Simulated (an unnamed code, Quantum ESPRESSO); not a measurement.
# Thickness dependence of honeycomb GaAs, part 2 of 8

Aim: screening, gap and ionisation potential of honeycomb GaAs against the number of layers.

Quantum ESPRESSO 7.5; plane-wave DFT, vdW-DF-cx, GBRV ultrasoft pseudopotentials made under PBE; geometry by the unnamed code with PAW datasets.

So far: The structure; Relaxation with the unnamed code, 1 layer.

## 3. Ground state, 1 layer: no field

The zero-field run is the reference. tefield and dipfield are on already, so that all runs share k-points and boundary.

Level of this step: plane-wave DFT, vdW-DF-cx, GBRV ultrasoft pseudopotentials made under PBE (Quantum ESPRESSO 7.5). input_dft overrides the functional of the files.

Contents of n1.f0.in:

```
&control
  prefix = 'n1.f0'
  outdir = './out'
  pseudo_dir = './pseudo'
  calculation = 'scf'
  tprnfor = .true.
  tefield = .true.
  dipfield = .true.
/
&system
  ibrav = 0
  nat = 2
  ntyp = 2
  ecutwfc = 40
  ecutrho = 200
  input_dft = 'vdw-df-cx'
  occupations = 'smearing'
  smearing = 'fd'
  degauss = 0.004
  edir = 3
  emaxpos = 0.97
  eopreg = 0.04
  eamp = 0.0
  nbnd = 16
/
&electrons
  conv_thr = 1e-09
  mixing_beta = 0.4
  electron_maxstep = 120
  mixing_mode = 'plain'
/
ATOMIC_SPECIES
  As  74.9216  as_pbe_v1.uspp.F.UPF
  Ga  69.7230  ga_pbe_v1.4.uspp.F.UPF
CELL_PARAMETERS angstrom
  4.04544219667708 0.00000000000000 -0.00000000000000
  -2.02272109833854 3.50345571186387 0.00000000000000
  -0.00000000000000 -0.00000000000000 17.58000000000000
ATOMIC_POSITIONS crystal
  As  0.666666666667 0.333333333333 0.483424268486
  Ga  0.333333333333 0.666666666667 0.516575731514
K_POINTS automatic
  6 6 1 0 0 0
```

Command:

```
$ OMP_NUM_THREADS=1 mpirun -n 4 pw.x -nk 2 -in n1.f0.in > n1.f0.out
```

The log of the run:

```text
Program PWSCF v.7.5 starts
[citation notice left out]

     Parallel version (MPI & OpenMP), running on       4 processor cores
     Number of MPI processes:                 4
     Threads/MPI process:                     1

     MPI processes distributed on     1 nodes
[...]
Current dimensions of program PWSCF are:
     Max number of different atomic species (ntypx) = 10
     Max number of k-points (npk) =  40000
     Max angular momentum in pseudopotentials (lmaxx) =  4
     Presently no symmetry can be used with electric field

     IMPORTANT: XC functional enforced from input :
     Exchange-correlation= VDW-DF-CX
                           (   1   4  27   0   1   0   0)
     Any further DFT definition will be discarded
     Please, verify this is what you really want

     K-points division:     npool     =       2
     R & G space division:  proc/nbgrp/npool/nimage =       2
     Subspace diagonalization in iterative solution of the eigenvalue problem:
     a serial algorithm will be used

     Parallelization info
     --------------------
     sticks:   dense  smooth     PW     G-vecs:    dense   smooth      PW
     Min         402     324     99                40176    28764    5143
     Max         403     325    100                40193    28777    5162
     Sum         805     649    199                80369    57541   10305

     Using Slab Decomposition

     bravais-lattice index     =            0
     lattice parameter (alat)  =       7.6448  a.u.
     unit-cell volume          =    1681.4273 (a.u.)^3
     number of atoms/cell      =            2
     number of atomic types    =            2
     number of electrons       =        24.00
     number of Kohn-Sham states=           16
     kinetic-energy cutoff     =      40.0000  Ry
     charge density cutoff     =     200.0000  Ry
     scf convergence threshold =      1.0E-09
     mixing beta               =       0.4000
     number of iterations used =            8  plain     mixing
     Exchange-correlation= VDW-DF-CX
                           (   1   4  27   0   1   0   0)

     celldm(1)=   7.644778  celldm(2)=   0.000000  celldm(3)=   0.000000
     celldm(4)=   0.000000  celldm(5)=   0.000000  celldm(6)=   0.000000

     crystal axes: (cart. coord. in units of alat)
               a(1) = (   1.000000   0.000000  -0.000000 )
               a(2) = (  -0.500000   0.866025   0.000000 )
               a(3) = (  -0.000000  -0.000000   4.345631 )

     reciprocal axes: (cart. coord. in units 2 pi/alat)
               b(1) = (  1.000000  0.577350  0.000000 )
               b(2) = (  0.000000  1.154701  0.000000 )
               b(3) = (  0.000000  0.000000  0.230116 )

     PseudoPot. # 1 for As read from file:
     ./pseudo/as_pbe_v1.uspp.F.UPF
     Pseudo is Ultrasoft + core correction, Zval =  5.0
     Generated by new atomic code, or converted to UPF format
     Using radial grid of  875 points,  6 beta functions with:
                l(1) =   0
                l(2) =   0
                l(3) =   1
                l(4) =   1
                l(5) =   2
                l(6) =   2
     Q(r) pseudized with  8 coefficients,  rinner =    1.300   1.300   1.300
                                                       1.300   1.300

     PseudoPot. # 2 for Ga read from file:
     ./pseudo/ga_pbe_v1.4.uspp.F.UPF
     Pseudo is Ultrasoft + core correction, Zval = 19.0
     Generated by new atomic code, or converted to UPF format
     Using radial grid of  871 points,  6 beta functions with:
                l(1) =   0
                l(2) =   0
                l(3) =   1
                l(4) =   1
                l(5) =   2
                l(6) =   2
     Q(r) pseudized with  8 coefficients,  rinner =    1.250   1.250   1.250
                                                       1.250   1.250

     atomic species   valence    mass     pseudopotential
     As                5.00    74.92160     As( 1.00)
     Ga               19.00    69.72300     Ga( 1.00)

     No symmetry found

   Cartesian axes

     site n.     atom                  positions (alat units)
         1        As     tau(   1) = (   0.5000000   0.2886751   2.1007836  )
         2        Ga     tau(   2) = (  -0.0000000   0.5773503   2.2448476  )

     number of k points=    20  Fermi-Dirac smearing, width (Ry)=  0.0040
                       cart. coord. in units 2pi/alat
        k(    1) = (   0.0000000   0.0000000   0.0000000), wk =   0.0555556
        k(    2) = (   0.0000000   0.1924501   0.0000000), wk =   0.1111111
        k(    3) = (   0.0000000   0.3849002   0.0000000), wk =   0.1111111
        k(    4) = (   0.0000000  -0.5773503   0.0000000), wk =   0.0555556
        k(    5) = (   0.1666667   0.0962250   0.0000000), wk =   0.1111111
        k(    6) = (   0.1666667   0.2886751   0.0000000), wk =   0.1111111
        k(    7) = (   0.1666667   0.4811252   0.0000000), wk =   0.1111111
        k(    8) = (   0.1666667  -0.4811252   0.0000000), wk =   0.1111111
        k(    9) = (   0.1666667  -0.2886751   0.0000000), wk =   0.1111111
        k(   10) = (   0.1666667  -0.0962250   0.0000000), wk =   0.1111111
[...]
k(   20) = (  -0.5000000  -0.8660254   0.0000000), wk =   0.0555556

     Dense  grid:    80369 G-vectors     FFT dimensions: (  36,  36, 150)

     Smooth grid:    57541 G-vectors     FFT dimensions: (  32,  32, 135)

     Initial potential from superposition of free atoms

     starting charge      22.9998, renormalised to      24.0000

     negative rho (up, down):  2.475E-03 0.000E+00

     %%%%%%%%%%%%%%%%%%%%%%%%%%%%%%%%%%%%%%%%%%%%%%%%%%%%%%%%%%%%%%%%%%%%%%%%
     %                                                                      %
     % You are using vdW-DF, which was implemented by the Thonhauser group. %
     % Please cite the following two papers that made this development      %
     % possible and the two reviews that describe the various versions:     %
     %                                                                      %
     %   T. Thonhauser et al., PRL 115, 136402 (2015).                      %
     %   T. Thonhauser et al., PRB 76, 125112 (2007).                       %
     %   K. Berland et al., Rep. Prog. Phys. 78, 066501 (2015).             %
     %   D.C. Langreth et al., J. Phys.: Condens. Matter 21, 084203 (2009). %
     %                                                                      %
[...]
estimated scf accuracy    <      10.45726751 Ry

     iteration #  2     ecut=    40.00 Ry     beta= 0.40
[...]
negative rho (up, down):  7.843E-05 0.000E+00

[...]
Dipole               -0.6913 Ry au,         -1.7570 Debye
[...]
total energy              =    -454.48945620 Ry
     estimated scf accuracy    <       2.05555761 Ry

     iteration #  3     ecut=    40.00 Ry     beta= 0.40
[...]
negative rho (up, down):  5.164E-05 0.000E+00

[...]
Dipole               -0.3915 Ry au,         -0.9951 Debye
[...]
total energy              =    -454.64816405 Ry
     estimated scf accuracy    <       0.29388899 Ry

     iteration #  4     ecut=    40.00 Ry     beta= 0.40
[...]
negative rho (up, down):  6.819E-05 0.000E+00

[...]
Dipole               -0.1527 Ry au,         -0.3882 Debye
[...]
total energy              =    -454.60178564 Ry
     estimated scf accuracy    <       0.12466646 Ry

     iteration #  5     ecut=    40.00 Ry     beta= 0.40
[...]
negative rho (up, down):  1.704E-04 0.000E+00

[...]
Dipole                0.0714 Ry au,          0.1814 Debye
[...]
total energy              =    -454.60536031 Ry
     estimated scf accuracy    <       0.01668332 Ry

     iteration #  6     ecut=    40.00 Ry     beta= 0.40
[...]
negative rho (up, down):  1.972E-04 0.000E+00

[...]
Dipole                0.0971 Ry au,          0.2467 Debye
[...]
total energy              =    -454.61061873 Ry
     estimated scf accuracy    <       0.00154879 Ry

     iteration #  7     ecut=    40.00 Ry     beta= 0.40
[...]
negative rho (up, down):  2.456E-04 0.000E+00

[...]
Dipole                0.1041 Ry au,          0.2646 Debye
[...]
total energy              =    -454.61110667 Ry
     estimated scf accuracy    <       0.00011672 Ry

     iteration #  8     ecut=    40.00 Ry     beta= 0.40
[...]
negative rho (up, down):  3.642E-04 0.000E+00

[...]
Dipole                0.1074 Ry au,          0.2730 Debye
[...]
total energy              =    -454.61116100 Ry
     estimated scf accuracy    <       0.00000851 Ry

     iteration #  9     ecut=    40.00 Ry     beta= 0.40
[...]
negative rho (up, down):  3.961E-04 0.000E+00

[...]
Dipole                0.1075 Ry au,          0.2733 Debye
[...]
total energy              =    -454.61116279 Ry
     estimated scf accuracy    <       0.00000083 Ry

     iteration # 10     ecut=    40.00 Ry     beta= 0.40
[...]
negative rho (up, down):  3.863E-04 0.000E+00

[...]
Dipole                0.1077 Ry au,          0.2736 Debye
[...]
total energy              =    -454.61116304 Ry
     estimated scf accuracy    <       0.00000007 Ry

     iteration # 11     ecut=    40.00 Ry     beta= 0.40
[...]
negative rho (up, down):  3.816E-04 0.000E+00

[...]
Dipole                0.1076 Ry au,          0.2734 Debye
[...]
total energy              =    -454.61116295 Ry
     estimated scf accuracy    <          9.0E-09 Ry

     iteration # 12     ecut=    40.00 Ry     beta= 0.40
[...]
negative rho (up, down):  3.785E-04 0.000E+00

[...]
Dipole                0.1075 Ry au,          0.2734 Debye
[...]
total energy              =    -454.61116287 Ry
     estimated scf accuracy    <          1.2E-09 Ry

     iteration # 13     ecut=    40.00 Ry     beta= 0.40
[...]
negative rho (up, down):  3.745E-04 0.000E+00

[...]
Dipole                0.1076 Ry au,          0.2734 Debye
[...]
End of self-consistent calculation

          k = 0.0000 0.0000 0.0000 (  7225 PWs)   bands (ev):

   -96.8572 -96.7532 -96.7532 -17.3919 -17.3119 -17.3119 -17.2565 -17.2565
   -14.2441  -5.6205  -3.2290  -3.2290  -2.0900   0.1204   1.6690   2.0407

          k = 0.0000 0.1925 0.0000 (  7203 PWs)   bands (ev):

   -96.8572 -96.7532 -96.7531 -17.3890 -17.3157 -17.3072 -17.2591 -17.2522
   -13.9903  -6.1088  -4.5937  -3.6829  -0.6786   0.3680   1.7611   2.0228

          k = 0.0000 0.3849 0.0000 (  7165 PWs)   bands (ev):

   -96.8572 -96.7531 -96.7530 -17.3921 -17.3156 -17.3008 -17.2637 -17.2402
   -13.3272  -8.0376  -4.3563  -4.1785  -0.8945   0.0613   2.1170   2.9471

          k = 0.0000-0.5774 0.0000 (  7174 PWs)   bands (ev):

   -96.8571 -96.7532 -96.7531 -17.3972 -17.3129 -17.2988 -17.2656 -17.2329
   -12.8351  -9.0524  -4.6278  -3.6208  -1.3870  -0.4207   3.0823   3.7721

          k = 0.1667 0.0962 0.0000 (  7203 PWs)   bands (ev):

   -96.8572 -96.7532 -96.7531 -17.3890 -17.3157 -17.3072 -17.2591 -17.2522
   -13.9903  -6.1088  -4.5937  -3.6829  -0.6786   0.3680   1.7611   2.0229

          k = 0.1667 0.2887 0.0000 (  7172 PWs)   bands (ev):

   -96.8572 -96.7531 -96.7531 -17.3884 -17.3178 -17.3022 -17.2620 -17.2447
   -13.5238  -7.4372  -4.6670  -4.3263  -0.2195   1.0764   1.5883   2.5113

[...]
the Fermi energy is    -2.5786 ev

!    total energy              =    -454.61116273 Ry
     estimated scf accuracy    <          1.1E-10 Ry
     smearing contrib. (-TS)   =      -0.00000059 Ry
     internal energy E=F+TS    =    -454.61116214 Ry

     The total energy is F=E-TS. E is the sum of the following terms:
     one-electron contribution =   -1028.70392330 Ry
     hartree contribution      =     513.04386334 Ry
     xc contribution           =     -78.87747595 Ry
     ewald contribution        =     139.92628733 Ry
     electric field correction =       0.00008645 Ry

     convergence has been achieved in  13 iterations

     negative rho (up, down):  3.745E-04 0.000E+00

     Forces acting on atoms (cartesian axes, Ry/au):

     atom    1 type  1   force =    -0.00000045    0.00000029    0.00021348
     atom    2 type  2   force =     0.00000045   -0.00000029   -0.00021348

     Total force =     0.000302     Total SCF correction =     0.000023

[...]
=------------------------------------------------------------------------------=
   JOB DONE.
=------------------------------------------------------------------------------=
[...]
[key lines of the parts left out:]
Dipole field          0.0008 Ry au,
```

Numbers from this step:

```
free energy                          : -6185.3000 eV
Fermi energy                         : -2.579 eV
dipole along the normal              : 0.05692 e·Å
valence top, on the run's zero       : -3.111 eV
conduction bottom, on the run's zero : -2.090 eV
gap by band count                    : 1.021 eV
```

The run needed 13 iterations to bring the estimated error under 1e-09 Ry; the largest force on any atom, held or free, is 0.01 eV/Å.

## 4. Electrostatic potential, 1 layer

plot_num = 11 writes the bare and Hartree potential. It leaves out exchange and correlation, which fade slowly, so it flattens close to the surface.

Contents of n1.f0.pot.in:

```
&inputpp
  prefix = 'n1.f0'
  outdir = './out'
  filplot = 'n1.f0.pot.dat'
  plot_num = 11
/
```

Command:

```
$ OMP_NUM_THREADS=1 mpirun -n 4 pp.x -in n1.f0.pot.in > n1.f0.pot.out
```

The log of the run:

```text
[banner, memory and clock lines left out]
Program POST-PROC v.7.5 starts

          URL

     ./out/n1.f0.save/

     IMPORTANT: XC functional enforced from input :
     Exchange-correlation= VDW-DF-CX
                           (   1   4  27   0   1   0   0)
     Any further DFT definition will be discarded
     Please, verify this is what you really want

     negative rho (up, down):  3.745E-04 0.000E+00

     %%%%%%%%%%%%%%%%%%%%%%%%%%%%%%%%%%%%%%%%%%%%%%%%%%%%%%%%%%%%%%%%%%%%%%%%
     %                                                                      %
     % You are using vdW-DF, which was implemented by the Thonhauser group. %
     % possible and the two reviews that describe the various versions:     %
     %                                                                      %
     %                                                                      %
     % If you are calculating stress with vdW-DF, please also cite:         %
     %                                                                      %
     %                                                                      %
     %%%%%%%%%%%%%%%%%%%%%%%%%%%%%%%%%%%%%%%%%%%%%%%%%%%%%%%%%%%%%%%%%%%%%%%%

     %%%%%%%%%%%%%%%%%%%%%%%%%%%%%%%%%%%%%%%%%%%%%%%%%%%%%%%%%%%%%%%%%%%%%%%%
     %                                                                      %
     %  vdW-DF NEWS:                                                        %
     %                                                                      %
     %  * vdW-DF3 is now available. DOI: 10.1021/acs.jctc.0c00471           %
     %    use with input_dft = 'vdW-DF3-opt1' or 'vdW-DF3-opt2'             %
     %                                                                      %
     %  * Unscreened and range-separated hybrid vdW-DF-cx functionals       %
     %    DOI: 10.1063/1.4986522 and 10.1088/1361-648X/ac2ad2               %
     %    use with input_dft = 'vdW-DF-cx0'    and 'vdW-DF-ahcx'            %
     %  * Unscreened and range-separated hybrid vdW-DF2-b86r functionals    %
     %    DOI: 10.1063/1.4986522 and DOI: 10.1103/PhysRevX.12.041003        %
     %    use with input_dft = 'vdW-DF2-br0' and 'vdW-DF2-ahbr'             %
     %                                                                      %
     %%%%%%%%%%%%%%%%%%%%%%%%%%%%%%%%%%%%%%%%%%%%%%%%%%%%%%%%%%%%%%%%%%%%%%%%

     Adding external electric field

     Computed dipole along edir(3) :
        Dipole                0.1076 Ry au,          0.2734 Debye
        Dipole field          0.0008 Ry au,

        Potential amp.       -0.0513 Ry
        Total length         31.8925 bohr

     Calling punch_plot, plot_num =  11

     Adding external electric field

     Computed dipole along edir(3) :
        Dipole                0.1076 Ry au,          0.2734 Debye
        Dipole field          0.0008 Ry au,

        Potential amp.       -0.0513 Ry
        Total length         31.8925 bohr

     Writing data to file  n1.f0.pot.dat
     Message from routine chdens:
     namelist plot not found or invalid, exiting

Note: The following floating-point exceptions are signalling: IEEE_UNDERFLOW_FLAG IEEE_DENORMAL
Note: The following floating-point exceptions are signalling: IEEE_UNDERFLOW_FLAG IEEE_DENORMAL
Note: The following floating-point exceptions are signalling: IEEE_UNDERFLOW_FLAG IEEE_DENORMAL
Note: The following floating-point exceptions are signalling: IEEE_UNDERFLOW_FLAG IEEE_DENORMAL
```

Read from the output:

```
slope of the potential above                                          : 5.74e-5 eV/Å
upper vacuum line continued to the top atoms, over the valence top    : 4.911 eV
slope of the potential below                                          : -6.94e-5 eV/Å
lower vacuum line continued to the bottom atoms, over the valence top : 5.637 eV
vacuum level at the upper face over the valence top of the mesh       : 4.911 eV
vacuum level at the lower face over the valence top of the mesh       : 5.638 eV
```

Electrostatic potential energy of an electron, with the sawtooth; zero at the highest filled level of the SCF mesh. Potential energy, planar mean against z:

| z (Å) | potential energy, planar mean (eV) |
| --- | --- |
| 0.0 | 5.46 |
| 0.5 | 5.64 |
| 1.0 | 5.64 |
| 1.5 | 5.64 |
| 2.0 | 5.64 |
| 2.5 | 5.64 |
| 3.0 | 5.64 |
| 3.5 | 5.64 |
| 4.0 | 5.64 |
| 4.5 | 5.64 |
| 5.0 | 5.64 |
| 5.5 | 5.63 |
| 6.0 | 5.59 |
| 6.5 | 5.46 |
| 7.0 | 4.98 |
| 7.5 | 3.13 |
| 8.0 | 3.70 |
| 8.5 | 17.1 |
| 9.0 | -4.50 |
| 9.5 | -3.93 |
| 10.0 | 2.32 |
| 10.5 | 4.19 |
| 11.0 | 4.71 |
| 11.5 | 4.85 |
| 12.0 | 4.90 |
| 12.5 | 4.91 |
| 13.0 | 4.91 |
| 13.5 | 4.91 |
| 14.0 | 4.91 |
| 14.5 | 4.91 |
| 15.0 | 4.91 |
| 15.5 | 4.91 |
| 16.0 | 4.91 |
| 16.5 | 4.91 |
| 17.0 | 4.91 |

(Part 2 of 8 ends here.)

[Logs are printed without paths, hosts, clocks, repeated set-up lines and the standing remarks that a program may print on its own settings, such as how far it seeks lower states.]

[Hosts, paths, dates, database ids (printed as entryN), source tags and the programs' standing remarks are cut or masked in the printed files.]

[Maps of the electrostatic potential energy from the unnamed code leave out the sawtooth potential of an applied field or a dipole correction, so their vacuum need not be flat; planar profiles and work functions include it.]
